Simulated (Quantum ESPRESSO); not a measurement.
Computed results, one entry a study.

AlRu (Pm-3m): from the cell to the phonon bands. The structure is cubic, space group Pm-3m (No. 221). Conventional cell: a = 3.003 Å, b = 3.003 Å, c = 3.003 Å, α = 90.00°, β = 90.00°, γ = 90.00°. Nearest to Al lie 8 Ru at 2.60 Å. Nearest to Ru lie 8 Al at 2.60 Å. Farther neighbours are not listed. The calculation used DFT PBE, scalar-relativistic, plane waves, GBRV ultrasoft pseudopotentials in Quantum ESPRESSO 7.5, with cutoff 40 Ry, 12×12×12 k-mesh, Marzari-Vanderbilt occupations, smearing width 0.02 Ry, response threshold 1.00e-18, electron phonon on, 3×3×3 q-mesh in one of its runs. The space group after relaxation is Pm-3m, the volume per atom is 13.5 Å³ and the highest optical zone-centre mode (no LO-TO term) is 309.7 cm⁻¹. The q mesh is 3×3×3 and the lowest mode on the q mesh (acoustic ones at the zone centre apart) is 99.1 cm⁻¹. The zero-point energy per atom is 42.9 meV, the heat capacity at 300 K is 22.3 J/(mol atoms K) and the vibrational entropy at 300 K is 26.0 J/(mol atoms K). The imaginary modes on the q mesh are none. AlRu (Pm-3m) is dynamically stable on the 3×3×3 mesh; its spectrum reaches 346 cm⁻¹. At the PBE level the optical modes of AlRu (Pm-3m) at the zone centre lie at 310 cm⁻¹. These are harmonic frequencies at zero temperature: anharmonic shifts and linewidths and thermal expansion are left out. In a metal the frequencies hang on the k mesh and the smearing, most of all near Kohn anomalies. The runs are without spin polarisation, although the cell has an odd electron count or an open d or f shell, so a magnetic state was not tested.

Measured cost of this study's runs, whether or not they are used above (PBE, AlRu, 2 atoms), on shared hosts:

| program | run | k-mesh | cutoff | q-mesh | hardware | runs | wall time |
| --- | --- | --- | --- | --- | --- | --- | --- |
| Quantum ESPRESSO's pw.x | SCF | 6×6×6 | 40 Ry | – | 4 MPI ranks of Intel Xeon Platinum 8259CL at 2.50GHz (Skylake/Cascade Lake) | 1 | 3.8 s |
| Quantum ESPRESSO's pw.x | cell relaxation | 12×12×12 | 48 Ry | – | 4 MPI ranks of Intel Xeon Platinum 8259CL at 2.50GHz (Skylake/Cascade Lake) | 1 | 19 s |
| Quantum ESPRESSO's pw.x | SCF | 12×12×12 | 40 Ry | – | 4 MPI ranks of Intel Xeon Platinum 8259CL at 2.50GHz (Skylake/Cascade Lake) | 3 | 7.5 to 13 s each |
| Quantum ESPRESSO's pw.x | SCF | 24×24×24 | 40 Ry | – | 4 MPI ranks of Intel Xeon Platinum 8259CL at 2.50GHz (Skylake/Cascade Lake) | 1 | 21 s |
| Quantum ESPRESSO's ph.x | phonons by linear response | 12×12×12 | 40 Ry | 3×3×3 | 4 MPI ranks of Intel Xeon Platinum 8259CL at 2.50GHz (Skylake/Cascade Lake) | 1 | 20 min |
| Quantum ESPRESSO's q2r.x | real-space force constants | 12×12×12 | 40 Ry | 3×3×3 | 1 thread of Intel Xeon Platinum 8259CL at 2.50GHz (Skylake/Cascade Lake) | 1 | 0.73 s |
| Quantum ESPRESSO's matdyn.x | phonon dispersion | 12×12×12 | 40 Ry | 3×3×3 | 1 thread of Intel Xeon Platinum 8259CL at 2.50GHz (Skylake/Cascade Lake) | 1 | 0.69 s |
| Quantum ESPRESSO's matdyn.x | phonon density of states, Eliashberg function | 12×12×12 | 40 Ry | 3×3×3 | 1 thread of Intel Xeon Platinum 8259CL at 2.50GHz (Skylake/Cascade Lake) | 1 | 24 s |
| Quantum ESPRESSO's dynmat.x | zone-centre modes, IR and Raman | 12×12×12 | 40 Ry | – | 1 thread of Intel Xeon Platinum 8259CL at 2.50GHz (Skylake/Cascade Lake) | 1 | 0.65 s |

Each time is that of one step. Some steps read the files of earlier runs, which need not all be listed here.

[Hosts, paths, dates, database ids (printed as entryN), source tags and the programs' standing remarks are cut or masked in the printed files.]
